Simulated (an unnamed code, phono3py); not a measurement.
# Calculated records

```json
{"subject": "NaCl (Fm-3m): solver, mesh and scattering choices in phono3py", "lattice_ang": [[0.0, 2.7322, 2.7322], [2.7322, 0.0, 2.7322], [2.7322, 2.7322, 0.0]], "atoms": [["Na", 0.0, 0.0, 0.0], ["Cl", 0.5, 0.5, 0.5]], "method": "DFT LDA, scalar-relativistic, plane waves, PAW; PAW set soft_1; phono3py on the unnamed code's force constants (and 1 further level or step)", "program": "phono3py 4.10.0 and the unnamed code", "settings_of_one_run": "third order supercell 3×3×3, 6×6×6 supercell, pair cutoff 4.882 Å, dipole term on, q-mesh of the transport sums 19×19×19, isotopes natural, solver RTA, delta function tetrahedron", "cost": "20 runs, 13 min in all on 8 threads of Arm Neoverse V2, shared host (the runs of this entry)", "notes": "The database entry behind the starting cell differs from later determinations by our own check (an axis about 0.4 % short against later determinations). The last step of the mesh series (23 to 29) moves κ at 300 K by -0.3 %, while the coarsest mesh gives 110 % of the densest value. A measured thermal conductivity near room temperature is 7.1 W/m/K (arXiv:1611.05714); the calculated 11.0 W/m/K differs by +55 %. The relaxed cell is 8 % smaller in volume than the database cell, which stiffens most phonons and usually raises κ; no run here tested that. Four-phonon, defect and boundary scattering, which are left out, would lower the calculated value; thermal expansion is left out too.", "results": {"kappa_at_300_k_rta_natural_isotopes_mesh_19x19x19": "9.17 W/m/K", "kappa_at_300_k_rta_pure_mesh_19x19x19": "9.58 W/m/K", "kappa_at_300_k_lbte_mesh_19x19x19": "11.0 W/m/K", "kappa_at_300_k_with_coherences_mesh_19x19x19": "9.30 W/m/K", "kappa_at_300_k_no_dipole_term_mesh_19x19x19": "9.22 W/m/K"}}
```

[Logs are printed without paths, hosts, clocks, repeated set-up lines and the standing remarks that a program may print on its own settings, such as how far it seeks lower states.]

[Hosts, paths, dates, database ids (printed as entryN), source tags and the programs' standing remarks are cut or masked in the printed files.]

[A step with changed settings may run another functional than the one named; its input shows which.]
